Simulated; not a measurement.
## From LDA to G0W0: BiOCl (P4/nmm)

How far does one-shot GW move the LDA gap of BiOCl (P4/nmm)?

Calculated with an electronic-structure code; LDA, then G0W0 on it, plane waves, PAW.

**What was measured.**

- Gap 3.36 eV: optical gap from Kubelka-Munk/Tauc analysis; UV-vis diffuse reflectance; powder (solvothermal hierarchical microspheres made without additive) (“Hydrothermal Crystallization of Bismuth Oxychlorides (BiOCl) Using Different Shape Control Reagents”, 2021, pmc:8123882).

- Gap 3.44 eV: optical gap from Tauc plot; UV-vis diffuse reflectance; powder (hydrothermal powder) (“Synergistic Piezo-Photocatalysis of BiOCl/NaNbO3 Heterojunction Piezoelectric Composite for High-Efficient Organic Pollutant Degradation”, 2022, pmc:8839476).

This is a report of a sequence of runs, with most program output left out.

## (1) The structure

The structure is tetragonal, space group P4/nmm (No. 129). Conventional cell: a = 3.886 Å, b = 3.886 Å, c = 7.349 Å, α = 90.00°, β = 90.00°, γ = 90.00°. Nearest to Bi lie 4 O at 2.31 Å and 4 Cl at 3.06 Å. Cl has 4 Bi at 3.06 Å nearest. Nearest to O lie 4 Bi at 2.31 Å. Farther neighbours and most contacts between anions are not listed.

The cell and positions come from the Crystallography Open Database and are kept as given unless a step says otherwise. Spin-orbit coupling is left out unless a step names it. The default PAW set here is soft_2. Its files were made with PBE.

## (2) Bands along the symmetry lines

The cheap functional maps the bands first; the places of the edges decide which points the dearer methods must see.

This step: DFT, LDA, plane waves, PAW.

input.yaml reads:

```yaml
crystal:
  lattice:
    - [3.88551, 0.0, 0.0]
    - [0.0, 3.88551, 0.0]
    - [0.0, 0.0, 7.3489]
  atoms:
    - { symbol: Bi, position: [0.5, 0.0, 0.32904] }
    - { symbol: Bi, position: [0.0, 0.5, 0.67096] }
    - { symbol: Cl, position: [0.0, 0.5, 0.1472] }
    - { symbol: Cl, position: [0.5, 0.0, 0.8528] }
    - { symbol: O, position: [0.0, 0.0, 0.5] }
    - { symbol: O, position: [0.5, 0.5, 0.5] }
kpoints:
  mp_grid: { grid: [6, 6, 4] }
  band_path:
    path:
      - [[0.0, 0.0, 0.0], [0.0, 0.5, 0.0], [0.5, 0.5, 0.0], [0.0, 0.0, 0.0], [0.0, 0.0, 0.5], [0.0, 0.5, 0.5], [0.5, 0.5, 0.5], [0.0, 0.0, 0.5]]
      - [[0.0, 0.5, 0.0], [0.0, 0.5, 0.5]]
      - [[0.5, 0.5, 0.0], [0.5, 0.5, 0.5]]
    npoints: 10
hamiltonian:
  xc: lda
scf:
  occupations: { method: fermi_dirac, width: 0.02 }
  n_extra_bands: 6
output:
  eigenvalues: true
  write_density: true
  write_potential: true
  elf: true
  volumetric_format: npy
```

Run with:

```
$ dft run input.yaml --threads 3 --pin off --max-ram 64512MiB --backend cuda --events-out ev --progress --plain --runs-dir out --devices 1 --max-vram 24GiB  # rebuilt from the run's record
```

Elapsed: 3.4 s, on 1 × NVIDIA H100 80GB HBM3 (shared by 3 runs) with 3 threads of AMD EPYC 7R13 (Zen 3), shared host; peak memory 0.99 GiB.

Numbers from this step:

```
filled bands         : 28
gap                  : 2.492 eV
valence top at       : k = (0.000, 0.400, 0.500)
conduction bottom at : Z
least direct gap     : 2.853 eV
```

The gap is indirect, with the least direct gap 0.36 eV higher.

Electronic bands along the path, in eV, zero at the top of the highest nominally filled band:

| point | band 25 | band 26 | band 27 | band 28 | band 29 | band 30 | band 31 | band 32 |
| --- | --- | --- | --- | --- | --- | --- | --- | --- |
| Γ | -1.05 | -1.05 | -0.99 | -0.80 | 2.99 | 3.67 | 5.22 | 5.22 |
| halfway | -1.02 | -0.51 | -0.40 | -0.28 | 4.21 | 4.57 | 4.74 | 4.92 |
| X | -0.90 | -0.90 | -0.10 | -0.10 | 4.49 | 4.49 | 5.11 | 5.11 |
| halfway | -1.03 | -1.03 | -0.70 | -0.70 | 4.49 | 4.49 | 5.32 | 5.32 |
| M | -0.70 | -0.70 | -0.67 | -0.67 | 4.01 | 4.01 | 5.72 | 5.72 |
| halfway | -0.83 | -0.62 | -0.52 | -0.39 | 3.86 | 4.94 | 5.09 | 5.44 |
| Γ | -1.05 | -1.05 | -0.99 | -0.80 | 2.99 | 3.67 | 5.22 | 5.22 |
| halfway | -0.89 | -0.89 | -0.74 | -0.54 | 2.73 | 3.27 | 5.23 | 5.23 |
| Z | -0.76 | -0.76 | -0.41 | -0.36 | 2.49 | 2.83 | 5.23 | 5.23 |
| halfway | -0.86 | -0.78 | -0.57 | -0.18 | 3.97 | 4.22 | 5.08 | 5.17 |
| R | -0.71 | -0.71 | -0.08 | -0.08 | 4.29 | 4.29 | 5.20 | 5.20 |
| halfway | -0.94 | -0.94 | -0.64 | -0.64 | 4.00 | 4.00 | 5.69 | 5.69 |
| A | -1.39 | -1.39 | -0.67 | -0.67 | 4.43 | 4.43 | 5.95 | 5.95 |
| halfway | -0.95 | -0.80 | -0.60 | -0.33 | 3.38 | 4.71 | 5.22 | 5.48 |
| Z | -0.76 | -0.76 | -0.41 | -0.36 | 2.49 | 2.83 | 5.23 | 5.23 |
| jump to X | -0.90 | -0.90 | -0.10 | -0.10 | 4.49 | 4.49 | 5.11 | 5.11 |
| halfway | -0.79 | -0.79 | -0.09 | -0.09 | 4.39 | 4.39 | 5.15 | 5.15 |
| R | -0.71 | -0.71 | -0.08 | -0.08 | 4.29 | 4.29 | 5.20 | 5.20 |
| jump to M | -0.70 | -0.70 | -0.67 | -0.67 | 4.01 | 4.01 | 5.72 | 5.72 |
| halfway | -1.02 | -1.02 | -0.68 | -0.68 | 4.22 | 4.22 | 5.84 | 5.84 |
| A | -1.39 | -1.39 | -0.67 | -0.67 | 4.43 | 4.43 | 5.95 | 5.95 |

Valence density in the ac plane at fractional y = 0.000, with atoms of Bi and Cl and O within 0.2 Å of it. It is the smooth field of the valence electrons, not physical close to the nuclei.

Values in e/Å³, 24 rows by 14 columns, each cell a mean:
```
0.0 0.0 0.1 0.1 0.3 0.6 0.9 1.0 0.9 0.5 0.3 0.1 0.0 0.0
0.0 0.0 0.1 0.3 0.6 1.2 1.6 1.7 1.6 1.0 0.5 0.2 0.1 0.0
0.0 0.1 0.1 0.4 1.0 1.7 1.2 0.7 1.4 1.5 0.8 0.3 0.1 0.1
0.0 0.1 0.2 0.4 1.1 1.7 1.0 0.3 1.2 1.6 0.8 0.3 0.1 0.1
0.0 0.1 0.1 0.4 0.8 1.5 1.6 1.5 1.7 1.3 0.7 0.3 0.1 0.1
0.1 0.1 0.1 0.2 0.5 0.9 1.2 1.3 1.2 0.7 0.4 0.2 0.1 0.1
0.1 0.1 0.1 0.1 0.2 0.4 0.5 0.5 0.5 0.3 0.2 0.1 0.1 0.1
0.1 0.1 0.1 0.1 0.1 0.1 0.2 0.2 0.2 0.1 0.1 0.1 0.1 0.1
0.4 0.3 0.2 0.1 0.1 0.1 0.1 0.1 0.1 0.1 0.1 0.1 0.2 0.3
1.6 1.1 0.5 0.2 0.1 0.1 0.1 0.0 0.1 0.1 0.1 0.3 0.7 1.3
4.6 3.2 1.2 0.4 0.2 0.1 0.1 0.1 0.1 0.1 0.2 0.6 1.7 3.6
7.2 5.3 2.0 0.6 0.3 0.2 0.2 0.2 0.2 0.2 0.3 0.8 2.9 5.9
6.0 4.3 1.7 0.6 0.4 0.4 0.5 0.6 0.5 0.4 0.4 0.8 2.4 4.9
2.3 1.6 0.8 0.5 0.6 1.4 2.4 2.8 2.2 1.1 0.5 0.6 1.0 1.8
0.6 0.5 0.4 0.5 1.2 3.3 5.1 5.7 4.7 2.5 0.9 0.4 0.4 0.6
0.2 0.2 0.2 0.5 1.8 4.7 6.8 7.7 6.4 3.7 1.3 0.4 0.2 0.2
0.1 0.1 0.2 0.5 1.6 4.2 6.2 7.0 5.8 3.3 1.1 0.4 0.1 0.1
0.1 0.1 0.1 0.3 0.9 2.4 3.9 4.4 3.6 1.8 0.7 0.3 0.1 0.1
0.0 0.1 0.1 0.2 0.4 0.9 1.4 1.6 1.3 0.7 0.3 0.2 0.1 0.1
0.0 0.0 0.1 0.1 0.2 0.3 0.4 0.4 0.4 0.2 0.1 0.1 0.1 0.0
0.0 0.0 0.0 0.1 0.1 0.1 0.1 0.1 0.1 0.1 0.1 0.0 0.0 0.0
0.0 0.0 0.0 0.0 0.0 0.1 0.1 0.1 0.1 0.1 0.0 0.0 0.0 0.0
0.0 0.0 0.0 0.0 0.1 0.1 0.1 0.1 0.1 0.1 0.1 0.0 0.0 0.0
0.0 0.0 0.0 0.1 0.1 0.2 0.3 0.3 0.3 0.2 0.1 0.1 0.0 0.0
```
Columns run along a (3.9 Å), rows up along c (7.3 Å). Atoms in or near the plane, at fractional coordinates: Bi at (0.50, 0.33), Cl at (0.50, 0.85), O at (0.00, 0.50).

Electrostatic potential energy in the ac plane at fractional y = 0.000, with atoms of Bi and Cl and O within 0.2 Å of it. With pseudopotentials it is smooth inside the atoms' cores, unlike the true potential.

Ten even steps from '0' (-72 eV) to '9' (15 eV), each cell a mean:
```
99999887899999
99998654579999
99997432358999
99997432358999
99998543468999
99999866789999
99999999999999
99999999999999
99999999999999
78999999999998
45899999999975
24699988899853
34798877789864
67887532468887
99986200036899
99974000015899
99985100026899
99986310147899
99998755678999
99999888889999
99999999999999
99999999999999
99999999999999
99999999999999
```
Columns run along a (3.9 Å; values clipped at the 3rd and 97th percentile), rows up along c (7.3 Å). Atoms in or near the plane, at fractional coordinates: Bi at (0.50, 0.33), Cl at (0.50, 0.85), O at (0.00, 0.50).

## (3) One-shot GW

Now the one-shot GW correction: screening in the RPA, then the self-energy of the levels asked for.

This step: G0W0 on LDA, plane waves, PAW.

input.yaml, the sections that differ from step 2:

```yaml
kpoints:
  mp_grid: { grid: [4, 4, 2] }
scf:
  occupations: { method: fixed }
gw:
  n_empty_bands: 878
  ecut_chi: 230.0
  qp_bands: [v2, c2]
  qp_kpoints: band_edges
  screening: { model: contour_deformation }
# crystal, hamiltonian: as in step 2
# output: removed
```

Wall time 30 s (1 × NVIDIA H100 80GB HBM3 (shared by 3 runs) with 3 threads); peak memory 2.9 GiB; 55 s of CPU time.

Numbers from this step:

```yaml
bands_summed: 906
rpa_eps_infinity_on_this_mesh_eigenvalues: 5.281, 6.602, 6.602
plane_waves_in_the_screening_matrix: 895
q_points_in_the_mesh: 32
g0w0_gap_on_the_mesh: 3.799 eV
k_of_the_valence_top: 0, 0.25, -0.5
k_of_the_conduction_bottom: 0, 0, -0.5
starting_gap_on_the_mesh: 2.570 eV
z_at_the_valence_top: 0.7496
z_at_the_conduction_bottom: 0.8108
least_direct_g0w0_gap_on_the_computed_points: 3.972 eV
```

The gap on the mesh goes from 2.57 eV to 3.80 eV, a correction of +1.23 eV, though a band edge has moved to another state. The start differs from the 2.49 eV found before because this mesh misses an edge.

Limits: finite bands, cutoff and mesh; no spin-orbit coupling; coarse k mesh. v1 is the top filled band, c1 the lowest empty one. Levels before and after the correction, in eV, zero at the valence-band top of each column:

|  | conduction bottom | valence top |
| --- | --- | --- |
| Kohn-Sham | 2.57 | 0.00 |
| G0W0 | 3.80 | 0.00 |

|  | level | occupation | energy (eV) |
| --- | --- | --- | --- |
| Kohn-Sham | (0 0 -0.5) v2 | 2 | -0.325 |
| Kohn-Sham | (0 0 -0.5) v1 | 2 | -0.280 |
| Kohn-Sham | (0 0 -0.5) c1 | 0 | 2.570 |
| Kohn-Sham | (0 0 -0.5) c2 | 0 | 2.910 |
| Kohn-Sham | (0 0.25 -0.5) v2 | 2 | -0.490 |
| Kohn-Sham | (0 0.25 -0.5) v1 | 2 | -0.096 |
| Kohn-Sham | (0 0.25 -0.5) c1 | 0 | 4.046 |
| Kohn-Sham | (0 0.25 -0.5) c2 | 0 | 4.294 |
| G0W0 | (0 0 -0.5) v2 | 2 | -0.173 |
| G0W0 | (0 0 -0.5) v1 | 2 | -0.540 |
| G0W0 | (0 0 -0.5) c1 | 0 | 3.799 |
| G0W0 | (0 0 -0.5) c2 | 0 | 4.200 |
| G0W0 | (0 0.25 -0.5) v2 | 2 | -0.652 |
| G0W0 | (0 0.25 -0.5) v1 | 2 | 0.000 |
| G0W0 | (0 0.25 -0.5) c1 | 0 | 5.373 |
| G0W0 | (0 0.25 -0.5) c2 | 0 | 5.639 |

Mean over the mesh in bins of 0.25 1/Å. Static inverse dielectric function, diagonal against length of q+G:

| length of q+G (Å⁻¹) | static inverse dielectric function, diagonal |
| --- | --- |
| 0.53 | 0.230 |
| 0.76 | 0.286 |
| 1.27 | 0.427 |
| 1.51 | 0.492 |
| 2.02 | 0.614 |
| 2.24 | 0.659 |
| 2.50 | 0.710 |
| 3.00 | 0.787 |
| 3.26 | 0.818 |
| 3.51 | 0.844 |
| 4.00 | 0.885 |
| 4.25 | 0.901 |
| 4.76 | 0.928 |
| 5.00 | 0.938 |
| 5.25 | 0.947 |
| 5.75 | 0.961 |
| 6.01 | 0.967 |
| 6.25 | 0.972 |
| 6.75 | 0.979 |
| 7.00 | 0.983 |
| 7.49 | 0.988 |
| 7.70 | 0.990 |

The parts of the quasiparticle energy at the two band edges (eV; QP = start + Σx + Σc − Vxc):

| run | edge | start | Σx | Σc | Vxc | Z | QP |
| --- | --- | --- | --- | --- | --- | --- | --- |
| G0W0 | valence top | 7.42 | -22.85 | 2.58 | -19.65 | 0.75 | 6.80 |
| G0W0 | conduction bottom | 10.09 | -9.93 | -3.77 | -14.22 | 0.81 | 10.60 |

 Where G0W0 reorders the edges (G0W0), the two states listed lie further apart at the start than the starting gap.

## (4) Spin-orbit coupling

Spin-orbit coupling can split or shift the edges; a non-collinear run measures by how much.

This step: DFT, LDA with spin-orbit coupling, plane waves, PAW.

input.yaml, the sections that differ from step 3:

```yaml
kpoints:
  mp_grid: { grid: [6, 6, 4] }
  band_path:
    path:
      - [0.0, 0.0, 0.0]
      - [0.0, 0.5, 0.0]
      - [0.5, 0.5, 0.0]
      - [0.0, 0.0, 0.5]
      - [0.0, 0.5, 0.5]
      - [0.5, 0.5, 0.5]
      - [0.0, 0.4, 0.5]
    npoints: 1
scf:
  occupations: { method: fixed }
  n_extra_bands: 12
magnetization:
  noncollinear: true
  spin_orbit: true
output:
  eigenvalues: true
  write_density: true
  write_potential: true
  elf: true
  volumetric_format: npy
# crystal, hamiltonian: as in step 3
# gw: removed
```

Run time: 4.3 s. Hardware: 1 × NVIDIA H100 80GB HBM3 (shared by 3 runs) with 3 threads; peak memory 1.1 GiB.

This step gave:

```yaml
gap: 2.188 eV
valence_top_at: k = (0.000, 0.400, 0.500)
conduction_bottom_at: Z
least_direct_gap: 2.528 eV
```

The gap stands −0.30 eV against LDA.

With spin-orbit coupling the LDA gap goes from 2.492 eV to 2.188 eV, a change of −0.304 eV, read at the same corners and edge points and on the mesh. G0W0 puts an edge on another state, which the coupling shifts by another amount, so no sum is formed.

## (5) What came out

```json
{
 "LDA gap": "2.49 eV, indirect",
 "G0W0 gap on the mesh": "3.80 eV, from k = (0.000, 0.250, -0.500) to k = (0.000, 0.000, -0.500)",
 "GW settings": "4×4×2 mesh, 878 empty bands, screening to 230 eV",
 "known limits": "not at the basis limit; no spin-orbit coupling; coarse k mesh"
}
```

**Reading.** The correction moves the gap on the mesh from 2.57 eV to 3.80 eV (+1.23 eV). The two states that bound the G0W0 gap shift by −0.62 and +0.51 eV on the run's own scale. G0W0 reorders the edges: its gap runs from (0.000, 0.250, -0.500) to (0.000, 0.000, -0.500), states that lie 2.67 eV apart in LDA. Like for like they move by +1.13 eV; the correction varies over the zone, so a rigid shift is only rough here. Z is 0.75 and 0.81 at the edges, as usual for well-defined quasiparticles. The GW step took 30 s, about 9.0 times the 3.4 s of the LDA step. The run is at finite bands, cutoff and mesh; with a second rung (436 bands and 138 eV gave 3.66 eV, 906 bands and 230 eV 3.80 eV), a line in one over the bands estimates the limit at 3.93 eV on this mesh. Against experiment, by G0W0@LDA: the gap of 3.80 eV lies +0.44 eV from the measured 3.36 eV (optical, 2021); the gap of 3.80 eV lies +0.36 eV from the measured 3.44 eV (optical, 2022). An exciton line or allowed optical edge lies below the quasiparticle gap by the binding energy; a forbidden edge can push the onset above it. The step to the limit would move the fundamental gap by +0.13 eV. The calculation has static nuclei and no excitons; a measured gap holds zero-point and thermal motion, which mostly lowers it. With atoms this heavy the missing spin-orbit coupling can matter too. The 4×4×2 mesh is coarse for this cell (its supercell is 15 Å along the shortest edge). The RPA ε∞ on it, from the LDA start, is 5.28 and 6.60; such meshes misread the long-range screening, most where the gap is narrow. Where an edge is built on 6p states of lead, bismuth or thallium, scalar-relativistic gaps usually stand too wide, by a few tenths to over one eV.

[Paths, hosts, dates, memory and timing lines, banners, echoed tables and standing remarks are left out of the program output.]

[Logs are printed without paths, hosts, clocks, repeated set-up lines and the standing remarks that a program may print on its own settings, such as how far it seeks lower states.]

[Runs of the session that timed out or met a known fault of the program may be left out.]

[Cells called generated may have been cut or substituted from an entry of the Crystallography Open Database or the Materials Project.]

[Hosts, paths, dates, database ids (printed as entryN), source tags and the programs' standing remarks are cut or masked in the printed files.]
